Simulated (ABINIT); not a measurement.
# CaF2 (Fluorite): one start, several treatments of the self-energy, part 2 of 2

Aim: compare treatments of exchange, screening and correlation for the gap of CaF2 (Fluorite).

ABINIT 10.8.3; PBE and many-body steps on it, plane waves. Known limits of the many-body steps: not at the basis limit.

So far. Step 5 (G0W0, Hybertsen-Louie plasmon pole): Against G0W0 in ABINIT (6×6×6 mesh, 133 bands, screening to 190.5 eV, Godby-Needs plasmon pole), the gap moves by +0.603 eV. Step 6 (G0W0, von der Linden-Horsch plasmon pole): Against G0W0 in ABINIT (6×6×6 mesh, 133 bands, screening to 190.5 eV, Godby-Needs plasmon pole), the gap moves by +0.235 eV.

### 7. G0W0, Engel-Farid plasmon pole

Level of this step: G0W0 on PBE, plane waves, norm-conserving pseudopotentials (ABINIT).

run.abi

```
acell 3*1.0 Angstrom
rprim 
  0.000000000000 2.731000000000 2.731000000000
  2.731000000000 0.000000000000 2.731000000000
  2.731000000000 2.731000000000 -0.000000000000
ntypat 2
znucl 20 9
natom 3
typat 1 2 2
xred 
  0.000000000000 0.000000000000 0.000000000000
  0.250000000000 0.250000000000 0.250000000000
  0.750000000000 0.750000000000 0.750000000000
pp_dirpath "pseudos"
pseudos "Ca.upf, F.upf"
ecut 36
ngkpt 6 6 6
nshiftk 1
shiftk 0 0 0
kptopt 1
chksymbreak 0
istwfk *1
occopt 1
irdwfk 1
optdriver 4
nband 133
gwcalctyp 0
ecutsigx 36
symsigma 1
nkptgw 2
kptgw 
  0.5000000000 0.5000000000 0.0000000000
  0.0000000000 0.0000000000 0.0000000000
bdgw 
  10 14
  10 15
ecuteps 7
irdscr 1
ppmodel 4
indata_prefix "in"
outdata_prefix "out"
tmpdata_prefix "tmp"
```

On the command line:

```bash
> OMP_NUM_THREADS=1 mpirun -n 4 abinit run.abi > log
```

What it wrote:

```text
.Version 10.8.3 of ABINIT. v10.8.2 released Aug 2026.

 Symmetries : space group Fm -3 m (#225); Bravais cF (face-center cubic)
[... echo of the input left out ...]
== DATASET  1 ==================================================================
-   mpi_nproc: 4, omp_nthreads: 1 (-1 if OMP is not activated)

--- !DatasetInfo
iteration_state: {dtset: 1, }
dimensions: {natom: 3, nkpt: 16, mband: 133, nsppol: 1, nspinor: 1, nspden: 1, mpw: 2874, }
cutoff_energies: {ecut:  36.0, pawecutdg:  -1.0, }
[...]
Band     E0 <VxcDFT>   SigX SigC(E0)      Z dSigC/dE  Sig(E)    E-E0       E
[...]
14  10.399 -14.763  -7.265  -4.054   0.880  -0.137 -11.734   3.029  13.428
       15  10.399 -14.763  -7.265  -4.054   0.880  -0.137 -11.734   3.029  13.428

== END DATASET(S) ==============================================================
================================================================================

 -outvars: echo values of variables after computation  --------
           etotal      0.0000000000E+00
            nband         133
             nkpt          16
          spgroup         225
 [... the other variables as echoed above ...]

 Calculation completed.
```

Run time: 13 s. Hardware: 4 MPI ranks of Arm Neoverse V1, shared host; peak memory 1.6 GiB; 51 s of CPU time.

Numbers from this step:

```yaml
g0w0_gap_on_the_points_computed: 10.39 eV
starting_gap_on_the_mesh: 7.332 eV
k_of_the_valence_top: 0.5, 0.5, 0
k_of_the_conduction_bottom: 0, 0, 0
least_direct_g0w0_gap_on_the_computed_points: 10.72 eV
```

Against G0W0 in ABINIT (6×6×6 mesh, 133 bands, screening to 190.5 eV, Godby-Needs plasmon pole), the gap moves by +0.089 eV.

### 8. One-shot Hartree-Fock

This step: one-shot Hartree-Fock on PBE, plane waves, norm-conserving pseudopotentials.

run.abi, as its differences from that of step 7:

```diff
@@ -25,4 +25,4 @@
 optdriver 4
-nband 133
-gwcalctyp 0
+nband 16
+gwcalctyp 5
 ecutsigx 36
@@ -36,5 +36,4 @@
   10 15
-ecuteps 7
-irdscr 1
-ppmodel 4
+ixc_sigma 40
+fftgw 31
 indata_prefix "in"
```

What it wrote:

```text
.Version 10.8.3 of ABINIT. v10.8.2 released Aug 2026.

 Symmetries : space group Fm -3 m (#225); Bravais cF (face-center cubic)
[... echo of the input left out ...]
== DATASET  1 ==================================================================
-   mpi_nproc: 4, omp_nthreads: 1 (-1 if OMP is not activated)

--- !DatasetInfo
iteration_state: {dtset: 1, }
dimensions: {natom: 3, nkpt: 16, mband: 16, nsppol: 1, nspinor: 1, nspden: 1, mpw: 2874, }
cutoff_energies: {ecut:  36.0, pawecutdg:  -1.0, }
[...]
Band     E0 <VxcDFT>   SigX SigC(E0)      Z dSigC/dE  Sig(E)    E-E0       E
[...]
14  10.399 -14.763  -7.265   0.000   1.000   0.000  -7.265   7.498  17.897
       15  10.399 -14.763  -7.265   0.000   1.000   0.000  -7.265   7.498  17.897

== END DATASET(S) ==============================================================
================================================================================

 -outvars: echo values of variables after computation  --------
           etotal      0.0000000000E+00
            nband          16
             nkpt          16
          spgroup         225
 [... the other variables as echoed above ...]

 Calculation completed.
```

Run time: 3.1 s. Hardware: 4 MPI ranks; peak memory 0.82 GiB.

Numbers from this step:

```yaml
quasiparticle_gap_on_the_points_computed: 19.08 eV
starting_gap_on_the_mesh: 7.332 eV
k_of_the_valence_top: 0.5, 0.5, 0
k_of_the_conduction_bottom: 0, 0, 0
least_direct_quasiparticle_gap_on_the_computed_points: 19.36 eV
```

Against G0W0 in ABINIT (6×6×6 mesh, 133 bands, screening to 190.5 eV, Godby-Needs plasmon pole), the gap moves by +8.781 eV.

### 9. Screening, 6×6×6 mesh, 133 bands, screening to 190.5 eV

This step: RPA screening on PBE, plane waves, norm-conserving pseudopotentials.

run.abi, as its differences from that of step 8:

```diff
@@ -24,16 +24,14 @@
 irdwfk 1
-optdriver 4
-nband 16
-gwcalctyp 5
-ecutsigx 36
-symsigma 1
-nkptgw 2
-kptgw 
-  0.5000000000 0.5000000000 0.0000000000
-  0.0000000000 0.0000000000 0.0000000000
-bdgw 
-  10 14
-  10 15
-ixc_sigma 40
-fftgw 31
+optdriver 3
+nband 133
+ecuteps 7
+inclvkb 2
+awtr 1
+symchi 1
+gwcalctyp 2
+nfreqre 16
+freqremax 40 eV
+nfreqim 8
+spmeth 1
+nomegasf 120
 indata_prefix "in"
```

What it wrote:

```text
.Version 10.8.3 of ABINIT. v10.8.2 released Aug 2026.

 Symmetries : space group Fm -3 m (#225); Bravais cF (face-center cubic)
[... echo of the input left out ...]
== DATASET  1 ==================================================================
-   mpi_nproc: 4, omp_nthreads: 1 (-1 if OMP is not activated)

--- !DatasetInfo
iteration_state: {dtset: 1, }
dimensions: {natom: 3, nkpt: 16, mband: 133, nsppol: 1, nspinor: 1, nspden: 1, mpw: 2874, }
cutoff_energies: {ecut:  36.0, pawecutdg:  -1.0, }
electrons: {nelect:   2.40000000E+01, charge:   0.00000000E+00, occopt:   1.00000000E+00, tsmear:   1.00000000E-02, }

 SCREENING: Calculation of the susceptibility and dielectric matrices

 Based on a program developped by R.W. Godby, V. Olevano, G. Onida, and L. Reining.
 Incorporated in ABINIT by V. Olevano, G.-M. Rignanese, and M. Torrent.
.Using double precision arithmetic ; gwpc =  8

[... cell and pseudopotentials left out ...]
--------------------------------------------------------------------------------

 ==== K-mesh for the wavefunctions ====
 Number of points in the irreducible wedge :    16
[... list of points left out ...]
 Together with 48 symmetry operations and time-reversal symmetry
 yields   216 points in the full Brillouin Zone.

 ==== Q-mesh for the screening function ====
 Number of points in the irreducible wedge :    16
[... list of points left out ...]
 Together with 48 symmetry operations and time-reversal symmetry
 yields   216 points in the full Brillouin Zone.

 setmesh: FFT mesh size selected  =    30x   30x   30
          total number of points  =        27000

 vcoul_init : cutoff-mode = AUXILIARY_FUNCTION
 q-points for optical limit:   1
     1)      0.000010    0.000020    0.000030

- screening: taking advantage of time-reversal symmetry
- Maximum band index for partially occupied states nbvw = 12
- Remaining bands to be divided among processors   nbcw = 121
- Number of bands treated by each node ~30

 Number of electrons calculated from density =   24.0000; Expected =   24.0000
 average of density, n =  0.087301
 r_s =    1.3984
 omega_plasma =   28.5013 [eV]

 calculating chi0 at frequencies [eV] :
  1    0.000000E+00    0.000000E+00
  2    2.666667E+00    0.000000E+00
  3    5.333333E+00    0.000000E+00
[...]
23    0.000000E+00    7.258797E+01
 24    0.000000E+00    1.022046E+02

--------------------------------------------------------------------------------
  q-point number  1        q = ( 0.000000, 0.000000, 0.000000) [r.l.u.]
--------------------------------------------------------------------------------
[... chi0 elements left out ...]
  [... further frequencies ...]

 No. of calculated frequencies >  15, stop printing
 For q-point:  0.000010 0.000020 0.000030
  dielectric constant =   2.1832
  dielectric constant without local fields =   2.3684

  Average fulfillment of the sum rule on Im[epsilon] for q-point    1 :     68.27  [%]
[... wings left out ...]
  q-point number  2        q = ( 0.166667, 0.000000, 0.000000) [r.l.u.]
--------------------------------------------------------------------------------
[... chi0 elements left out ...]
  [... further frequencies ...]

 No. of calculated frequencies >  15, stop printing
  Average fulfillment of the sum rule on Im[epsilon] for q-point    2 :     79.61  [%]

 [... 14 further q-points ...]
```

Elapsed: 9 min, on 4 MPI ranks; peak memory 2 GiB.

This step gave:

```
ε∞ with local fields, on this mesh, along the program's q direction : 2.183
the same without local fields                                       : 2.368
plasma frequency                                                    : 28.50 eV
plane waves in the screening matrix                                 : 259
```

### 10. G0W0, contour deformation

This step: G0W0 on PBE, plane waves, norm-conserving pseudopotentials.

run.abi, as its differences from that of step 9:

```diff
@@ -24,14 +24,16 @@
 irdwfk 1
-optdriver 3
+optdriver 4
 nband 133
+gwcalctyp 2
+ecutsigx 36
+symsigma 1
+nkptgw 2
+kptgw 
+  0.5000000000 0.5000000000 0.0000000000
+  0.0000000000 0.0000000000 0.0000000000
+bdgw 
+  10 14
+  10 15
 ecuteps 7
-inclvkb 2
-awtr 1
-symchi 1
-gwcalctyp 2
-nfreqre 16
-freqremax 40 eV
-nfreqim 8
-spmeth 1
-nomegasf 120
+irdscr 1
 indata_prefix "in"
```

What it wrote:

```text
.Version 10.8.3 of ABINIT. v10.8.2 released Aug 2026.

 Symmetries : space group Fm -3 m (#225); Bravais cF (face-center cubic)
[... echo of the input left out ...]
== DATASET  1 ==================================================================
-   mpi_nproc: 4, omp_nthreads: 1 (-1 if OMP is not activated)

--- !DatasetInfo
iteration_state: {dtset: 1, }
dimensions: {natom: 3, nkpt: 16, mband: 133, nsppol: 1, nspinor: 1, nspden: 1, mpw: 2874, }
cutoff_energies: {ecut:  36.0, pawecutdg:  -1.0, }
[...]
Band     E0 <VxcDFT>   SigX SigC(E0)      Z dSigC/dE  Sig(E)    E-E0       E
[...]
15  10.399 -14.763  -7.265  -3.965   0.851  -0.175 -11.757   3.006  13.406
       15   0.000   0.000   0.000  -0.001   0.000   0.000  -0.001  -0.001  -0.001

== END DATASET(S) ==============================================================
================================================================================

 -outvars: echo values of variables after computation  --------
           etotal      0.0000000000E+00
            nband         133
             nkpt          16
          spgroup         225
 [... the other variables as echoed above ...]

 Calculation completed.
```

Elapsed: 18 s, on 4 MPI ranks; peak memory 2.2 GiB; 73 s of CPU time.

This step gave:

```yaml
g0w0_gap_on_the_points_computed: 10.28 eV
starting_gap_on_the_mesh: 7.332 eV
k_of_the_valence_top: 0.5, 0.5, 0
k_of_the_conduction_bottom: 0, 0, 0
least_direct_g0w0_gap_on_the_computed_points: 10.60 eV
```

Against G0W0 in ABINIT (6×6×6 mesh, 133 bands, screening to 190.5 eV, Godby-Needs plasmon pole), the gap moves by −0.018 eV.

### 11. Screening, 6×6×6 mesh, 133 bands, screening to 190.5 eV

This step: RPA screening on PBE, plane waves, norm-conserving pseudopotentials.

run.abi, as its differences from that of step 10:

```diff
@@ -24,16 +24,11 @@
 irdwfk 1
-optdriver 4
+optdriver 3
 nband 133
-gwcalctyp 2
-ecutsigx 36
-symsigma 1
-nkptgw 2
-kptgw 
-  0.5000000000 0.5000000000 0.0000000000
-  0.0000000000 0.0000000000 0.0000000000
-bdgw 
-  10 14
-  10 15
 ecuteps 7
-irdscr 1
+inclvkb 2
+awtr 1
+symchi 1
+gwcalctyp 1
+nfreqre 0
+nfreqim 16
 indata_prefix "in"
```

What it wrote:

```text
.Version 10.8.3 of ABINIT. v10.8.2 released Aug 2026.

 Symmetries : space group Fm -3 m (#225); Bravais cF (face-center cubic)
[... echo of the input left out ...]
== DATASET  1 ==================================================================
-   mpi_nproc: 4, omp_nthreads: 1 (-1 if OMP is not activated)

--- !DatasetInfo
iteration_state: {dtset: 1, }
dimensions: {natom: 3, nkpt: 16, mband: 133, nsppol: 1, nspinor: 1, nspden: 1, mpw: 2874, }
cutoff_energies: {ecut:  36.0, pawecutdg:  -1.0, }
[...]
No. of calculated frequencies >  15, stop printing
 For q-point:  0.000010 0.000020 0.000030
  dielectric constant =   2.1793
  dielectric constant without local fields =   2.3639

  Average fulfillment of the sum rule on Im[epsilon] for q-point    1 :     68.27  [%]
[... wings left out ...]
  q-point number  2        q = ( 0.166667, 0.000000, 0.000000) [r.l.u.]
--------------------------------------------------------------------------------
[... chi0 elements left out ...]
  [... further frequencies ...]

 No. of calculated frequencies >  15, stop printing
  Average fulfillment of the sum rule on Im[epsilon] for q-point    2 :     79.61  [%]

 [... 14 further q-points ...]
```

Wall time 15 min (4 MPI ranks); peak memory 1.8 GiB.

This step gave:

```
ε∞ with local fields, on this mesh, along the program's q direction : 2.179
the same without local fields                                       : 2.364
plasma frequency                                                    : 28.50 eV
plane waves in the screening matrix                                 : 259
```

### 12. G0W0, analytic continuation

This step: G0W0 on PBE, plane waves, norm-conserving pseudopotentials.

run.abi, as its differences from that of step 11:

```diff
@@ -24,11 +24,18 @@
 irdwfk 1
-optdriver 3
+optdriver 4
 nband 133
+gwcalctyp 1
+ecutsigx 36
+symsigma 1
+nkptgw 2
+kptgw 
+  0.5000000000 0.5000000000 0.0000000000
+  0.0000000000 0.0000000000 0.0000000000
+bdgw 
+  10 14
+  10 15
 ecuteps 7
-inclvkb 2
-awtr 1
-symchi 1
-gwcalctyp 1
-nfreqre 0
-nfreqim 16
+irdscr 1
+nomegasi 12
+omegasimax 25 eV
 indata_prefix "in"
```

What it wrote:

```text
.Version 10.8.3 of ABINIT. v10.8.2 released Aug 2026.

 Symmetries : space group Fm -3 m (#225); Bravais cF (face-center cubic)
[... echo of the input left out ...]
== DATASET  1 ==================================================================
-   mpi_nproc: 4, omp_nthreads: 1 (-1 if OMP is not activated)

--- !DatasetInfo
iteration_state: {dtset: 1, }
dimensions: {natom: 3, nkpt: 16, mband: 133, nsppol: 1, nspinor: 1, nspden: 1, mpw: 2874, }
cutoff_energies: {ecut:  36.0, pawecutdg:  -1.0, }
[...]
Band     E0 <VxcDFT>   SigX SigC(E0)      Z dSigC/dE  Sig(E)    E-E0       E
[...]
15   5.524 -14.763  -7.265  -3.974   0.858  -0.166 -11.791   2.972   8.495
       15   0.000   0.000   0.000  -0.008  -0.003  -0.004  -0.020  -0.020  -0.020

== END DATASET(S) ==============================================================
================================================================================

 -outvars: echo values of variables after computation  --------
           etotal      0.0000000000E+00
            nband         133
             nkpt          16
          spgroup         225
 [... the other variables as echoed above ...]

 Calculation completed.
```

Wall time 24 s (4 MPI ranks); peak memory 2 GiB; 94 s of CPU time.

This step gave:

- G0W0 gap on the points computed: 10.27 eV
- starting gap on the mesh: 7.332 eV
- k of the valence top: 0.5, 0.5, 0
- k of the conduction bottom: 0, 0, 0
- least direct G0W0 gap on the computed points: 10.58 eV

Against G0W0 in ABINIT (6×6×6 mesh, 133 bands, screening to 190.5 eV, Godby-Needs plasmon pole), the gap moves by −0.035 eV.

### 13. The runs together

Times are wall times on 4 MPI ranks of Arm Neoverse V1, shared host, good to a factor of about two. A run's time includes the screening step that it read.

| run | mesh | bands | screening cutoff (eV) | DFT gap (eV) | gap on the mesh (eV) | direct (eV) | ε∞ used | time |
| --- | --- | --- | --- | --- | --- | --- | --- | --- |
| G0W0, Godby-Needs plasmon pole | 6×6×6 | 133 | 190.5 | 7.332 | 10.302 | 10.623 | 2.18 | 5 min |
| G0W0, Hybertsen-Louie plasmon pole | 6×6×6 | 133 | 190.5 | 7.332 | 10.905 | 11.225 | 2.18 | 5 min |
| G0W0, von der Linden-Horsch plasmon pole | 6×6×6 | 133 | 190.5 | 7.332 | 10.537 | 10.882 | 2.18 | 4.7 min |
| G0W0, Engel-Farid plasmon pole | 6×6×6 | 133 | 190.5 | 7.332 | 10.391 | 10.717 | 2.18 | 4.7 min |
| one-shot Hartree-Fock | 6×6×6 | - | - | 7.332 | 19.083 | 19.360 | - | 3.1 s |
| G0W0, contour deformation | 6×6×6 | 133 | 190.5 | 7.332 | 10.284 | 10.596 | 2.18 | 9.3 min |
| G0W0, analytic continuation | 6×6×6 | 133 | 190.5 | 7.332 | 10.267 | 10.579 | 2.18 | 16 min |

### 14. Outcome

* G0W0, Godby-Needs plasmon pole: 10.302 eV
* G0W0, Hybertsen-Louie plasmon pole: 10.905 eV
* G0W0, von der Linden-Horsch plasmon pole: 10.537 eV
* G0W0, Engel-Farid plasmon pole: 10.391 eV
* one-shot Hartree-Fock: 19.083 eV
* G0W0, contour deformation: 10.284 eV
* G0W0, analytic continuation: 10.267 eV
* known limits: not at the basis limit

G0W0, Hybertsen-Louie plasmon pole: +0.603 eV against G0W0, Godby-Needs plasmon pole. G0W0, von der Linden-Horsch plasmon pole: +0.235 eV against G0W0, Godby-Needs plasmon pole. G0W0, Engel-Farid plasmon pole: +0.089 eV against G0W0, Godby-Needs plasmon pole. One-shot Hartree-Fock: +8.781 eV against G0W0, Godby-Needs plasmon pole. G0W0, contour deformation: −0.018 eV against G0W0, Godby-Needs plasmon pole. G0W0, analytic continuation: −0.035 eV against G0W0, Godby-Needs plasmon pole. Bare exchange alone opens the gap to 19.08 eV; against G0W0, correlation takes back 8.78 eV. Bands and cutoff are finite, so the gap is not at the basis limit. The miss can reach some tenths of an eV and take either sign; the mesh is an error of its own. In the G0W0 runs levels were corrected at 2 k points alone, so a gap called «on the mesh» is the least over those, and an edge elsewhere would be missed.

[Paths, hosts, dates, memory and timing lines, banners, echoed tables and standing remarks are left out of the program output.]

[Logs are printed without paths, hosts, clocks, repeated set-up lines and the standing remarks that a program may print on its own settings, such as how far it seeks lower states.]

[Runs of the session that timed out or met a known fault of the program may be left out.]

[Hosts, paths, dates, database ids (printed as entryN), source tags and the programs' standing remarks are cut or masked in the printed files.]

[G0W0 gaps are taken among the corrected bands and points alone; a level outside them can change the order at an edge.]

[Where the unnamed code stands beside ABINIT at settings called matched, ABINIT's density can come from a denser mesh and the files from another edition; pairs whose starting gaps differed by over 0.03 eV were left out, so agreement reads better than it is.]
